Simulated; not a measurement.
## TiO2 (model structure) sheet: optical absorption

A sheet has no bulk dielectric constant, so the results for TiO2 (model structure) are given per area. The structure is a model built here, which may or may not match a known phase.

Program: an electronic-structure code. Level of theory: DFT, PBE, plane-wave PAW, default files, scalar-relativistic, independent-particle optical response without local fields. Results are calculated unless marked as measured.

This is a report of a sequence of runs, with most program output left out.

**1. The starting structure**

The cell holds 3 atoms: 1 Ti and 2 O. Its edges and angles: a = 3.460 Å, b = 3.460 Å, c = 28.145 Å, α = 90.0°, β = 90.0°, γ = 60.0°. All Sn replaced by Ti in a single layer of SnO2. Vacuum lies along c. The height across the vacuum is the one that the program set for its solve, not the one typed.

**2. Relaxation**

Spectra hang on bond lengths, so the cell is first brought to its minimum.

This step: DFT, PBE, plane-wave PAW, default files, scalar-relativistic, relaxation.

input.yaml

```yaml
crystal:
  lattice:
    - [3.45974378, 0.0, 0.0]
    - [1.7298719, 2.99622601, 0.0]
    - [0.0, 0.0, 18.03074667]
  atoms:
    - { symbol: Ti, position: [0.33333333, 0.33333333, 0.5] }
    - { symbol: O, position: [0.0, 0.0, 0.43975917] }
    - { symbol: O, position: [0.66666667, 0.66666667, 0.56024083] }
  periodic: [true, true, false]
kpoints:
  mp_grid: { grid: [9, 9, 1] }
scf:
  occupations: { method: fermi_dirac, width: 0.05 }
hamiltonian:
  xc: pbe
  pseudopotentials: { kind: paw }
output:
  forces: true
  stress: true
relax:
  f_tol: 0.02
  max_steps: 50
  cell: {}
```

The run is started by

```
$ dft run input.yaml --threads 4 --pin off --max-ram 8192MiB --backend cpu --events-out ev --progress --plain --runs-dir out
```

The job ended after 4.2 s (4 threads of AMD EPYC 9R45, shared host; peak memory 0.61 GiB; 14 s of CPU time).

With the open boundary the program solves in a cell lengthened to 28.1 Å along the normal; volumes below are of that cell.

Relaxation path:

| step | energy less that of the first step (eV) | largest force component (eV/Å) | volume (Å³) |
| --- | --- | --- | --- |
| 1 | 0.0000 | 3.0102 | 291.75 |
| 2 | -1.4072 | 1.0159 | 278.13 |
| 3 | -2.2568 | 0.7501 | 251.49 |
| 4 | -2.7169 | 0.3973 | 225.91 |
| 5 | -2.7546 | 0.1743 | 216.33 |
| 6 | -2.7569 | 0.0160 | 218.53 |
| 7* | -2.7455 | 0.0162 | 218.53 |
| 8 | -2.7463 | 0.0004 | 217.85 |
| 9* | -2.7459 | 0.0003 | 217.85 |

Relaxation steps marked * repeat the geometry before them on a plane-wave basis chosen anew for their cell, so energy and pressure can jump there.

The run keeps the 12 symmetry operations that it works with, so distortions that break them were not tested.

| cell as run | before | after | change |
| --- | --- | --- | --- |
| a (Å) | 3.460 | 2.990 | -13.6 % |
| b (Å) | 3.460 | 2.990 | -13.6 % |

The atoms that moved most (Å, along periodic axes as changes of fractional coordinates times the final cell, across vacuum about the mean position):

| atom | dx | dy | dz | length |
| --- | --- | --- | --- | --- |
| O2 | 0.000 | 0.000 | 0.121 | 0.121 |
| O3 | 0.000 | 0.000 | -0.121 | 0.121 |

The relaxed structure:

```cif
data_structure
_symmetry_space_group_name_H-M 'P 1'
_symmetry_Int_Tables_number 1
_cell_length_a 2.9896
_cell_length_b 2.9896
_cell_length_c 28.1447
_cell_angle_alpha 90.000
_cell_angle_beta 90.000
_cell_angle_gamma 60.000
_cell_volume 217.85
loop_
_atom_site_label
_atom_site_type_symbol
_atom_site_fract_x
_atom_site_fract_y
_atom_site_fract_z
_atom_site_occupancy
Ti1 Ti 0.33333 0.33333 0.32032 1
O2 O 0.00000 0.00000 0.28604 1
O3 O 0.66667 0.66667 0.35460 1
```

The relaxation ends with a largest force component of 2.9e-4 eV/Å.

**3. Ground state and bands**

The self-consistent density comes first; it also tells whether there is a gap, which decides the occupations and the need for a Drude term.

This step: DFT, PBE, plane-wave PAW, default files, scalar-relativistic, ground state.

The cell differs from the one that the last finished run ended in (c 28.145 → 16.930 Å).

input.yaml

```yaml
crystal:
  lattice:
    - [2.9896428467, -5.0e-09, 0.0]
    - [1.4948214277, 2.589106651, 0.0]
    - [0.0, 0.0, 16.93]
  atoms:
    - { symbol: Ti, position: [0.3333333333, 0.3333333333, 0.5] }
    - { symbol: O, position: [0.0, 0.0, 0.4430153489] }
    - { symbol: O, position: [0.6666666667, 0.6666666667, 0.5569846511] }
kpoints:
  mp_grid: { grid: [10, 10, 1] }
  band_path:
    path:
      - [0.0, 0.0, 0.0]
      - [0.0, -0.5, 0.0]
      - [0.33333333, -0.33333333, 0.0]
      - [0.0, 0.0, 0.0]
    npoints: 20
scf:
  occupations: { method: fermi_dirac, width: 0.05 }
  n_extra_bands: 7
hamiltonian:
  xc: pbe
  pseudopotentials: { kind: paw }
output:
  forces: true
  stress: true
  populations: true
  write_bands: true
```

Elapsed: 0.75 s, on 4 threads; peak memory 0.45 GiB; 2.5 s of CPU time.

This step gave:

- free energy: -3638.3184 eV
- Fermi energy: -2.904 eV
- gap by band count: 2.719 eV
- electrons: 24
- symmetry operations: 12
- gap on the k-mesh: 2.719 eV
- gap on the path: 2.704 eV
- least direct gap on the path: 2.890 eV

There is a gap, 2.70 eV on the path, so no carriers' term is needed.

The electronic bands at the labelled points (eV, zero at the Fermi level; v1 is the highest filled band, c1 the lowest empty one):

| point | v4 | v3 | v2 | v1 | c1 | c2 | c3 | c4 |
| --- | --- | --- | --- | --- | --- | --- | --- | --- |
| Γ | -5.01 | -2.04 | -1.57 | -1.57 | 1.32 | 1.32 | 3.02 | 5.50 |
| halfway | -4.38 | -3.42 | -2.39 | -1.44 | 1.71 | 2.17 | 2.74 | 4.53 |
| M | -3.94 | -3.08 | -2.60 | -2.04 | 1.56 | 2.35 | 2.42 | 4.93 |
| halfway | -3.39 | -3.33 | -2.88 | -2.14 | 1.63 | 2.43 | 2.50 | 4.92 |
| K | -4.16 | -2.82 | -2.82 | -2.46 | 1.52 | 2.59 | 2.59 | 4.89 |
| halfway | -4.23 | -3.30 | -2.89 | -1.41 | 2.01 | 2.14 | 2.62 | 4.67 |
| Γ | -5.01 | -2.04 | -1.57 | -1.57 | 1.32 | 1.32 | 3.02 | 5.50 |

**4. Spectrum**

The spectrum is a sum over vertical transitions between filled and empty bands at the fixed density, so many empty bands are needed.

This step: DFT, PBE, plane-wave PAW, default files, scalar-relativistic, independent-particle optical response without local fields.

input.yaml, the sections that differ from step 3:

```yaml
kpoints:
  mp_grid: { grid: [10, 10, 1] }
scf:
  occupations: { method: fixed }
output:
  optics:
    e_range: [0, 12]
    de: 0.05
    sigma: 0.1
    nscf_kmesh: { grid: [18, 18, 1] }
    bands: { spectra_wanted_up_to: 12 }
# crystal, hamiltonian: as in step 3
```

The job ended after 5.4 s (4 threads; peak memory 0.8 GiB).

This step gave:

| Quantity | Value |
| --- | --- |
| static polarisability along x | 2.303 Å |
| onset (0.5 % absorbance, or the direct gap if higher) | 2.890 eV |
| strongest absorbance peak | 7.158 eV |
| peak absorbance | 18.15 % |
| least direct gap on the mesh | 2.890 eV |
| bands summed | 27 |
| spectra valid up to | 16.53 eV |
| program's estimate of the k-sum error in Im epsilon | 0.09 % |
| electrons in the f-sum | 10.17 |

The absorbance of the free sheet, E ∥ x or y has structure finer than the step of the table below, so its rows give means over 0.25 eV, whole bins alone (the curve runs from 0 to 12 eV). Peaks (eV: height): 3.700: 7.14, 4.400: 12.9, 5.500: 9.52, 6.050: 16.6, 7.150: 18.1, 7.950: 15.9, 9.750: 8.27.

Absorbance of the free sheet, E ∥ x or y against photon energy; means over each step:

| photon energy (eV) | absorbance of the free sheet, E ∥ x or y (%) |
| --- | --- |
| 2.50 | 6.0e-5 |
| 2.75 | 0.302 |
| 3.00 | 2.82 |
| 3.25 | 5.07 |
| 3.50 | 5.76 |
| 3.75 | 6.38 |
| 4.00 | 4.58 |
| 4.25 | 9.59 |
| 4.50 | 10.8 |
| 4.75 | 6.80 |
| 5.00 | 7.64 |
| 5.25 | 5.92 |
| 5.50 | 8.35 |
| 5.75 | 4.79 |
| 6.00 | 12.9 |
| 6.25 | 12.9 |
| 6.50 | 13.1 |
| 6.75 | 13.8 |
| 7.00 | 16.9 |
| 7.25 | 16.2 |
| 7.50 | 9.86 |
| 7.75 | 9.71 |
| 8.00 | 13.5 |
| 8.25 | 4.99 |
| 8.50 | 4.29 |
| 8.75 | 5.77 |
| 9.00 | 4.00 |
| 9.25 | 3.46 |
| 9.50 | 3.66 |
| 9.75 | 6.75 |
| 10.00 | 2.83 |
| 10.25 | 1.52 |
| 10.50 | 1.39 |
| 10.75 | 1.25 |
| 11.00 | 1.13 |
| 11.25 | 1.07 |
| 11.50 | 1.06 |
| 11.75 | 1.06 |

The Im polarisability per area, E ∥ x or y has structure finer than the step of the table below, so its rows give means over 0.25 eV, whole bins alone (the curve runs from 0 to 12 eV). Peaks (eV: height): 3.650: 3.31, 4.400: 5.34, 5.500: 3.01, 6.050: 5.22, 7.150: 4.93, 7.950: 3.77, 9.750: 1.46.

Table of Im polarisability per area, E ∥ x or y by photon energy; means over each step:

| photon energy (eV) | Im polarisability per area, E ∥ x or y (Å) |
| --- | --- |
| 2.50 | 3.5e-5 |
| 2.75 | 0.168 |
| 3.00 | 1.51 |
| 3.25 | 2.58 |
| 3.50 | 2.75 |
| 3.75 | 2.87 |
| 4.00 | 1.89 |
| 4.25 | 3.95 |
| 4.50 | 4.28 |
| 4.75 | 2.42 |
| 5.00 | 2.61 |
| 5.25 | 1.89 |
| 5.50 | 2.61 |
| 5.75 | 1.38 |
| 6.00 | 3.97 |
| 6.25 | 3.76 |
| 6.50 | 3.67 |
| 6.75 | 3.74 |
| 7.00 | 4.61 |
| 7.25 | 4.26 |
| 7.50 | 2.31 |
| 7.75 | 2.19 |
| 8.00 | 3.12 |
| 8.25 | 1.01 |
| 8.50 | 0.829 |
| 8.75 | 1.10 |
| 9.00 | 0.731 |
| 9.25 | 0.609 |
| 9.50 | 0.629 |
| 9.75 | 1.17 |
| 10.00 | 0.461 |
| 10.25 | 0.237 |
| 10.50 | 0.211 |
| 10.75 | 0.186 |
| 11.00 | 0.163 |
| 11.25 | 0.150 |
| 11.50 | 0.146 |
| 11.75 | 0.144 |

The Re polarisability per area, E ∥ x or y by photon energy:

| photon energy (eV) | Re polarisability per area, E ∥ x or y (Å) |
| --- | --- |
| 0.0 | 2.30 |
| 0.5 | 2.33 |
| 1.0 | 2.40 |
| 1.5 | 2.55 |
| 2.0 | 2.81 |
| 2.5 | 3.36 |
| 3.0 | 4.57 |
| 3.5 | 3.33 |
| 4.0 | 2.87 |
| 4.5 | 0.277 |
| 5.0 | 1.18 |
| 5.5 | 1.30 |
| 6.0 | 3.39 |
| 6.5 | 0.622 |
| 7.0 | -0.0180 |
| 7.5 | -2.10 |
| 8.0 | -2.41 |
| 8.5 | -1.42 |
| 9.0 | -1.41 |
| 9.5 | -0.738 |
| 10.0 | -1.28 |
| 10.5 | -0.786 |
| 11.0 | -0.577 |
| 11.5 | -0.406 |
| 12.0 | -0.274 |

**5. Static response with local fields**

Perturbation theory gives the static response with local fields and the functional's kernel, and it needs no empty bands.

This step: DFT, PBE, plane-wave PAW, default files, scalar-relativistic, static field response by perturbation theory with local fields.

input.yaml, the sections that differ from step 4:

```yaml
crystal:
  lattice:
    - [2.9896428467, -5.0e-09, 0.0]
    - [1.4948214277, 2.589106651, 0.0]
    - [0.0, 0.0, 16.93]
  atoms:
    - { symbol: Ti, position: [0.3333333333, 0.3333333333, 0.5] }
    - { symbol: O, position: [0.0, 0.0, 0.4430153489] }
    - { symbol: O, position: [0.6666666667, 0.6666666667, 0.5569846511] }
  periodic: [true, true, false]
dielectric: {}
# kpoints, scf, hamiltonian: as in step 4
# output: removed
```

Elapsed: 8.9 s, on 4 threads; peak memory 0.9 GiB.

Read-outs, printed or worked out from the files:

| Item | Value |
| --- | --- |
| static polarisability along x | 2.265 Å |

Polarisability per area with local fields (Å):

```
2.27 0.00 0.00
0.00 2.27 0.00
0.00 0.00 0.24
```

Diagonal elements. Born, by row:

| atom | Z*xx (e) | Z*yy (e) | Z*zz (e) |
| --- | --- | --- | --- |
| Ti1 | 7.032 | 7.032 | 0.698 |
| O2 | -3.516 | -3.516 | -0.349 |
| O3 | -3.516 | -3.516 | -0.349 |

The principal values of the polarisability per area with local fields are 0.24, 2.27 and 2.27 Å.

**6. Outcome**

```
gap on the path                                                   : 2.70 eV
least direct gap on the path                                      : 2.89 eV
static polarisability along x                                     : 2.30 Å
onset (0.5 % absorbance, or the direct gap if higher)             : 2.89 eV
strongest absorbance peak                                         : 7.16 eV
peak absorbance                                                   : 18.2 %
static polarisability along x (static response with local fields) : 2.27 Å
```

At this level (PBE, independent particles) the TiO2 sheet has a static in-plane polarisability of 2.30 Å (2.27 Å with local fields) and absorbs 0.0 % of green light at normal incidence. The gap is indirect (2.70 eV), so absorption without phonons can begin only at the direct gap of 2.89 eV. Lines 0.1 eV wide carry a tail of absorption under the direct gap, past the threshold already at 2.82 eV. In the base run the highest peak of the absorbance is 18.2 % of normally incident light, at 7.16 eV (E ∥ x, up to 12 eV). With local fields and the functional's kernel the static response is 2.27 against 2.30 for independent particles (-2 %). In the base spectrum excitons and phonon-assisted transitions are missing, and so are local fields; PBE gaps are as a rule too small, which pulls the onset down and the polarisability up. In the base run ε includes the program's bounded estimate of what the bands above those summed add. In the base run the cell is 16.9 Å high, and the in-plane polarisability is (ε − 1) times that height over 4π; a run in another cell uses its own height.

[Logs are printed without paths, hosts, clocks, repeated set-up lines and the standing remarks that a program may print on its own settings, such as how far it seeks lower states.]

[Hosts, paths, dates, database ids (printed as entryN), source tags and the programs' standing remarks are cut or masked in the printed files.]
